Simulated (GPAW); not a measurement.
# Cost against accuracy in the optics of MgTe

Aim: to see which settings the spectrum of MgTe depends on, and what each costs.

Calculated with GPAW 26.7.0; DFT, LDA, plane-wave PAW (GPAW data sets), scalar-relativistic, RPA, optical limit.

## (1) The starting structure

Symmetry: F-43m, No. 216, cubic system. Conventional cell: a = 6.464 Å, b = 6.464 Å, c = 6.464 Å, α = 90.00°, β = 90.00°, γ = 90.00°. Te has 4 Mg at 2.80 Å nearest. Mg has 4 Te at 2.80 Å nearest. Farther neighbours and most contacts between anions are not listed.

## (2) Ground state

The self-consistent density comes first; it also tells whether there is a gap, which decides the occupations and the need for a Drude term.

This step: DFT, LDA, plane-wave PAW (GPAW data sets), scalar-relativistic, ground state (GPAW 26.7.0).

Input file gs.py:

```python
from ase import Atoms
from ase.dft.bandgap import bandgap
from gpaw import GPAW, PW, FermiDirac

atoms = Atoms(['Te', 'Mg'],
              cell=[[0.000000000000, 3.231998823900, 3.231998823900],
                    [3.231998823900, 0.000000000000, 3.231998823900],
                    [3.231998823900, 3.231998823900, 0.000000000000]],
              scaled_positions=[[0.250000000000, 0.250000000000, 0.250000000000],
                                [0.000000000000, 0.000000000000, 0.000000000000]],
              pbc=[True, True, True])
atoms.calc = GPAW(mode=PW(450), xc='LDA', kpts={'size': (6, 6, 6), 'gamma': True},
                  occupations=FermiDirac(0.05), maxiter=150, txt='gs.txt')
print('energy (eV)', atoms.get_potential_energy())
print('Fermi level (eV)', atoms.calc.get_fermi_level())
print('valence electrons', atoms.calc.get_number_of_electrons())
print('gap (eV)', bandgap(atoms.calc, output=None)[0])
print('direct gap (eV)', bandgap(atoms.calc, direct=True, output=None)[0])
atoms.calc.write('gs.gpw')
```

Launch:

```console
$ OMP_NUM_THREADS=1 python gs.py
```

Numbers of over 12 decimals in the logs are rounded to 6 here.

What it wrote:

```text
__  _  _
 | _ |_)|_||  |
 |__||  | ||/\| - 26.7.0

Versions:
  Python: 3.12.14
  ASE:    3.29.0
  Numpy:  2.5.5
  Scipy:  1.18.1
  Libxc:  7.0.0

Input parameters:
  mode=PW(ecut=450.000000),
  kpts=MonkhorstPack(size=(6, 6, 6), gamma=True),
  maxiter=150,
  occupations=Occupations(name='fermi-dirac', width=0.05, fixmagmom=False),
  xc=XC(name='LDA')

Diagonalizing LCAO Hamiltonian
Converting LCAO to pw mode

[...]
|          1 |       -40.124 |     2.000 |
|          2 |       -40.124 |     2.000 |
[...]
|         10 |         7.227 |     0.000 |
|         11 |         7.227 |     0.000 |

Gap: 2.195 eV
Transition (v -> c):
  (s=0, k=0, n=7, [0.00, 0.00, 0.00]) -> (s=0, k=0, n=8, [0.00, 0.00, 0.00])
No difference between direct/indirect transitions

--- standard output ---
energy (eV) -7.419174
Fermi level (eV) 2.791148
valence electrons 16.0
gap (eV) 2.195155
direct gap (eV) 2.195155
[key lines of the parts left out:]
Converged in 8 steps
Free energy:      -7.419174
dipole moment: (-13.729904, -13.729904, -13.729904)  # |e|*Ang
```

Elapsed: 4.6 s, on 1 thread of Arm Neoverse V2, shared host; peak memory 0.14 GiB.

Numbers from this step:

| Item | Value |
| --- | --- |
| energy | -7.419 eV |
| Fermi energy | 2.791 eV |
| gap on the k-mesh | 2.195 eV |
| direct gap on the mesh | 2.195 eV |
| electrons | 16 |

There is a gap, 2.20 eV on this mesh (points off the mesh can give less), so no carriers' term is needed.

## (3) Bands for the response

The response needs many more empty bands than the density does.

This step: DFT, LDA, plane-wave PAW (GPAW data sets), scalar-relativistic, bands at fixed density (GPAW 26.7.0).

Input file nscf.py:

```python
from ase.dft.bandgap import bandgap
from gpaw import GPAW, FermiDirac

calc = GPAW('gs.gpw').fixed_density(kpts={'size': (16, 16, 16), 'gamma': True}, nbands=47, convergence={'bands': 41},
                                    occupations=FermiDirac(0.001), txt='nscf.txt')
print('gap (eV)', bandgap(calc, output=None)[0])
print('direct gap (eV)', bandgap(calc, direct=True, output=None)[0])
print('top band over the Fermi level (eV)', min(calc.get_eigenvalues(kpt=k)[40] for k in range(len(calc.get_ibz_k_points()))) - calc.get_fermi_level())
calc.write('full.gpw', mode='all')
```

Launch:

```console
$ OMP_NUM_THREADS=1 python nscf.py
```

What it wrote:

```text
Diagonalizing LCAO Hamiltonian
Converting LCAO to pw mode
convergence criteria:
- Maximum integral of absolute [eigenst]ate change: 4e-08 eV^2 / valence electron
maximum number of iterations: 150

SCF iterations
|iter     |      energy | eigst |  dens |
|iter:   1||             | +3.71 |       |
|iter:   2||             | +2.38 |       |
|iter:   3||             | +1.44 |       |
[...]
|iter:  13||             | -6.75 |       |
|iter:  14||             | -7.29 |       |
|iter:  15||             | -7.77c|       |
SCF steps: 15
  __  _  _
 | _ |_)|_||  |
 |__||  | ||/\| - 26.7.0

Versions:
  Python: 3.12.14
  ASE:    3.29.0
  Numpy:  2.5.5
  Scipy:  1.18.1
  Libxc:  7.0.0

Input parameters:
  mode=PW(ecut=450.000000),
  convergence={'bands': 41},
  gpts=array([24, 24, 24]),
  kpts=MonkhorstPack(size=(16, 16, 16), gamma=True),
  maxiter=150,
  nbands=47,
  occupations=Occupations(name='fermi-dirac', width=0.001, fixmagmom=False),
  parallel={},
  xc=XC(name='LDA')

--- standard output ---
gap (eV) 2.195155
direct gap (eV) 2.195155
top band over the Fermi level (eV) 28.902528
```

Wall time 3.6 min (1 thread); peak memory 0.35 GiB.

## (4) Dielectric function, RPA

Local fields let the induced charge screen the field inside the cell, which as a rule lowers ε, most along directions where the density is uneven.

This step: DFT, LDA, plane-wave PAW (GPAW data sets), scalar-relativistic, RPA, optical limit (GPAW 26.7.0).

Input file df.py:

```python
from gpaw.response.df import DielectricFunction

df = DielectricFunction('full.gpw', frequencies={'type': 'nonlinear', 'domega0': 0.03, 'omega2': 8},
                        ecut=50,
                        eta=0.1,
                        nbands=41,
                        txt='df.txt')
for direction in ['x']:
    df.get_dielectric_function(xc='RPA', direction=direction, filename=f'df_{direction}.csv')
```

Launch:

```console
$ OMP_NUM_THREADS=1 python df.py
```

What it wrote:

```text
Using integrator: PointIntegrator
NonLinearFrequencyDescriptor(from 0.000 to 107.836 eV, 547 points)
Nonperiodic BCs:  [False False False]
Using integrator: PointIntegrator
NonLinearFrequencyDescriptor(from 0.000 to 107.836 eV, 547 points)
Nonperiodic BCs:  [False False False]

Calculating chi0 body with:
    Ground state adapter containing:
    Number of spins: 1
    Number of kpoints: 4096
    Number of irreducible kpoints: 145
    Number of completely occupied states: 8
    Number of partially occupied states: 8

    Linear response parametrization:
    q_c: [0.0, 0.0, 0.0]
[...]
Calculating chi0 optical extensions with:
    Ground state adapter containing:
    Number of spins: 1
    Number of kpoints: 4096
    Number of irreducible kpoints: 145
    Number of completely occupied states: 8
    Number of partially occupied states: 8

    Linear response parametrization:
    Number of frequency points: 547
    Planewave cutoff: 50.0
    Number of bands: 41
    Number of planewaves: 59
    Broadening (eta): 0.1
Integrating chi0 head and wings.

Symmetries of q_c:
    Direct symmetries (Uq -> q): 24
    Indirect symmetries (TUq -> q): 24
In total 48 allowed symmetries.

145 groups of equivalent kpoints. 96.4599609375% reduction.

Integral kind: spectral function wings
```

Wall time 22 s (1 thread); peak memory 0.3 GiB.

Numbers from this step:

| Item | Value |
| --- | --- |
| electronic dielectric constant ε∞, mean over x, y and z (by symmetry where fewer were run) | 5.175 |
| main peak of Im epsilon, first axis | 4.531 eV |

Values under the direct gap are tails of Lorentzian lines. Im ε, E ∥ x against photon energy; read off at these points:

photon energy (eV), Im ε, E ∥ x and a bar:
```
     0.00        0.0 
     0.50        0.0 
     1.00        0.0 
     1.50        0.1 
     2.00        0.2 
     2.50        0.9 ##
     3.00        1.6 ####
     3.50        3.8 #########
     4.00        6.3 ###############
     4.50       13.1 ##############################
     5.00        7.7 ##################
     5.50        5.3 ############
     6.00        5.4 ############
     6.28        6.3 ##############
     6.50        4.7 ###########
     7.00        3.7 ########
     7.50        3.6 ########
     8.00        2.4 #####
     8.50        2.3 #####
     9.00        1.6 ####
     9.50        1.4 ###
    10.00        1.1 ###
    10.50        0.9 ##
    11.00        0.6 #
    11.50        0.5 #
    12.00        0.5 #
    12.50        0.4 #
    13.00        0.4 #
    13.50        0.4 #
    14.00        0.3 #
    14.50        0.4 #
```

The Im ε, E ∥ x has its highest peak at 4.52 eV. 

## (5) Scissors of 0.5 eV

A scissors shift moves all empty bands up rigidly, as a cheap stand-in for the quasiparticle correction.

Changes to df.py since step 4:

```diff
@@ -6,2 +6,3 @@
                         nbands=41,
+                        eshift=0.5,
                         txt='df.txt')
```

Launch:

```console
$ OMP_NUM_THREADS=1 python df.py
```

What it wrote:

```text
Using integrator: PointIntegrator
NonLinearFrequencyDescriptor(from 0.000 to 107.836 eV, 547 points)
Nonperiodic BCs:  [False False False]
Using integrator: PointIntegrator
NonLinearFrequencyDescriptor(from 0.000 to 107.836 eV, 547 points)
Nonperiodic BCs:  [False False False]

Calculating chi0 body with:
    Ground state adapter containing:
    Number of spins: 1
    Number of kpoints: 4096
    Number of irreducible kpoints: 145
    Number of completely occupied states: 8
    Number of partially occupied states: 8

    Linear response parametrization:
    q_c: [0.0, 0.0, 0.0]
[...]
Calculating chi0 optical extensions with:
    Ground state adapter containing:
    Number of spins: 1
    Number of kpoints: 4096
    Number of irreducible kpoints: 145
    Number of completely occupied states: 8
    Number of partially occupied states: 8

    Linear response parametrization:
    Number of frequency points: 547
    Planewave cutoff: 50.0
    Number of bands: 41
    Number of planewaves: 59
    Broadening (eta): 0.1
Integrating chi0 head and wings.

Symmetries of q_c:
    Direct symmetries (Uq -> q): 24
    Indirect symmetries (TUq -> q): 24
In total 48 allowed symmetries.

145 groups of equivalent kpoints. 96.4599609375% reduction.

Integral kind: spectral function wings
```

It took 22 s on 1 thread; peak memory 0.3 GiB.

Read-outs, printed or worked out from the files:

| Quantity | Value |
| --- | --- |
| electronic dielectric constant ε∞, mean over x, y and z (by symmetry where fewer were run) | 4.818 |
| main peak of Im epsilon, first axis | 5.034 eV |

The runs together. Im ε against photon energy; read off at these points:

```tsv
photon energy (eV)	base run	scissors of 0.5 eV
0.00	0	0
0.50	0.0194	0.0137
1.00	0.0430	0.0296
1.50	0.0798	0.0510
2.00	0.182	0.0862
2.50	0.887	0.187
3.00	1.65	0.894
3.50	3.85	1.65
4.00	6.35	3.86
4.50	13.1	6.37
5.00	7.66	13.1
5.50	5.29	7.70
6.00	5.41	5.32
6.28	6.33	4.94
6.50	4.70	5.45
7.00	3.68	4.77
7.50	3.61	3.71
8.00	2.38	3.62
8.50	2.32	2.41
9.00	1.59	2.35
9.50	1.38	1.62
10.00	1.12	1.41
10.50	0.904	1.14
11.00	0.609	0.916
11.50	0.502	0.620
12.00	0.480	0.513
12.50	0.438	0.487
13.00	0.409	0.445
13.50	0.361	0.415
14.00	0.298	0.367
14.50	0.366	0.303
```

ε∞ goes from 5.17 to 4.82 and the main peak goes from 4.53 to 5.03 eV, at about the same cost with the bands' step included (this step alone took 22 s, against 22 s).

The Im ε (base run) has its highest peak at 4.52 eV. 

## (6) Local-field cutoff, 100 eV

The size of the dielectric matrix is changed.

Input file df.py:

```python
from gpaw.response.df import DielectricFunction

df = DielectricFunction('full.gpw', frequencies={'type': 'nonlinear', 'domega0': 0.03, 'omega2': 8},
                        ecut=100,
                        eta=0.1,
                        nbands=41,
                        txt='df.txt')
for direction in ['x']:
    df.get_dielectric_function(xc='RPA', direction=direction, filename=f'df_{direction}.csv')
```

Launch:

```console
$ OMP_NUM_THREADS=1 python df.py
```

What it wrote:

```text
Using integrator: PointIntegrator
NonLinearFrequencyDescriptor(from 0.000 to 107.836 eV, 547 points)
Nonperiodic BCs:  [False False False]
Using integrator: PointIntegrator
NonLinearFrequencyDescriptor(from 0.000 to 107.836 eV, 547 points)
Nonperiodic BCs:  [False False False]

Calculating chi0 body with:
    Ground state adapter containing:
    Number of spins: 1
    Number of kpoints: 4096
    Number of irreducible kpoints: 145
    Number of completely occupied states: 8
    Number of partially occupied states: 8

    Linear response parametrization:
    q_c: [0.0, 0.0, 0.0]
[...]
Calculating chi0 optical extensions with:
    Ground state adapter containing:
    Number of spins: 1
    Number of kpoints: 4096
    Number of irreducible kpoints: 145
    Number of completely occupied states: 8
    Number of partially occupied states: 8

    Linear response parametrization:
    Number of frequency points: 547
    Planewave cutoff: 100.0
    Number of bands: 41
    Number of planewaves: 169
    Broadening (eta): 0.1
Integrating chi0 head and wings.

Symmetries of q_c:
    Direct symmetries (Uq -> q): 24
    Indirect symmetries (TUq -> q): 24
In total 48 allowed symmetries.

145 groups of equivalent kpoints. 96.4599609375% reduction.

Integral kind: spectral function wings
```

Run time: 31 s. Hardware: 1 thread; peak memory 0.92 GiB.

Numbers from this step:

- electronic dielectric constant ε∞, mean over x, y and z (by symmetry where fewer were run): 5.164
- main peak of Im epsilon, first axis: 4.532 eV

The runs together. Im ε against photon energy; read off at these points:

```tsv
photon energy (eV)	base run	local-field cutoff, 100 eV
0.00	0	0
0.50	0.0194	0.0193
1.00	0.0430	0.0428
1.50	0.0798	0.0794
2.00	0.182	0.181
2.50	0.887	0.882
3.00	1.65	1.64
3.50	3.85	3.82
4.00	6.35	6.30
4.50	13.1	13.1
5.00	7.66	7.66
5.50	5.29	5.28
6.00	5.41	5.41
6.28	6.33	6.33
6.50	4.70	4.70
7.00	3.68	3.68
7.50	3.61	3.61
8.00	2.38	2.38
8.50	2.32	2.32
9.00	1.59	1.60
9.50	1.38	1.38
10.00	1.12	1.12
10.50	0.904	0.904
11.00	0.609	0.609
11.50	0.502	0.503
12.00	0.480	0.480
12.50	0.438	0.438
13.00	0.409	0.409
13.50	0.361	0.361
14.00	0.298	0.298
14.50	0.366	0.365
```

ε∞ goes from 5.17 to 5.16 and the main peak stays at 4.53 eV, at about the same cost with the bands' step included (this step alone took 31 s, against 22 s).

The Im ε (base run) has its highest peak at 4.52 eV. 

(Continued in part 2 of 2.)

[Machine, clock and banner lines and Python warnings are left out of the logs.]

[Logs are printed without paths, hosts, clocks, repeated set-up lines and the standing remarks that a program may print on its own settings, such as how far it seeks lower states.]

[Hosts, paths, dates, database ids (printed as entryN), source tags and the programs' standing remarks are cut or masked in the printed files.]
